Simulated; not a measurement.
# TaN (Fm-3m): in-plane stress against strain, fitted and tested on a withheld row

System: TaN (Fm-3m), 1 N and 1 Ta in the cell. From the study “TaN (Fm-3m) under biaxial strain in the (001) plane”.

Method: DFT LDA, scalar-relativistic, plane waves, PAW; PAW set soft_1. Settings shared by all rows: cutoff 420 eV, 16×16×16 k-mesh. Spin-orbit coupling is left out, which can matter for the heavy elements here. The PAW files were made for PBE; the program adapts parts of them to the functional of the run, but their partial waves stay those of PBE, an approximation that was not tested in this session. Only the zone centre was solved, so an instability at another wavevector cannot show here.

Stress is positive in compression; energies are extrapolated to zero smearing, and E0 is that at rest; the edges not held and the atoms are relaxed in each cell; all runs use 16×16×16 k points and Methfessel-Paxton smearing of 0.2 eV.

Results; the value marked ? is withheld:

```csv
strain (%),in-plane stress (GPa)
-4,45.48
-3,32.54
-2,?
-1,9.56
0,0.00
1,-8.27
2,-15.86
3,-22.68
4,-28.38
```

What in-plane stress should the row at strain = -2 % hold? Fit a suitable law to the other rows.

**Law.** Hooke's law makes the stress proportional to the strain at first, and higher-order elasticity bends the line, so a cubic is fitted; stress is positive in compression. In symbols, σ = c0 + c1 x + c2 x² + c3 x³, x in %, with in-plane stress in GPa.

**Fit.** Least squares on 8 rows gives c0 = 0.11285, c1 = -9.0371, c2 = 0.52975 and c3 = -0.013059.

```
strain (%)  computed      fit  computed − fit
        -4     45.48   45.573          -0.093
        -3     32.54   32.344           0.196
        -1      9.56    9.693          -0.133
         0      0.00    0.113          -0.113
         1     -8.27   -8.408           0.138
         2    -15.86  -15.947           0.087
         3    -22.68  -22.583          -0.097
         4    -28.38  -28.395           0.015
```

The slope at zero strain gives a biaxial modulus of −100 c1 = 904 GPa in the (001) plane.

**Prediction.** At strain = -2 % the law predicts 20.411 GPa. The computed value is 20.52 GPa, 0.109 above the prediction (0.5 % of it). The row lies between fitted rows, so this is an interpolation. The miss is about equal to the rms residual of the fit, 0.119.

Measured cost of this study's runs, whether or not they are used above (LDA, TaN, 2 atoms, k-mesh 16×16×16, cutoff 420 eV), all on 4 threads of Arm Neoverse V1, shared host:

| run | runs | wall time |
| --- | --- | --- |
| cell relaxation | 10 | 3.4 to 14 s each |
| DFPT phonons | 9 | 8.8 to 28 s each |

[Logs are printed without paths, hosts, clocks, repeated set-up lines and the standing remarks that a program may print on its own settings, such as how far it seeks lower states.]

[Hosts, paths, dates, database ids (printed as entryN), source tags and the programs' standing remarks are cut or masked in the printed files.]
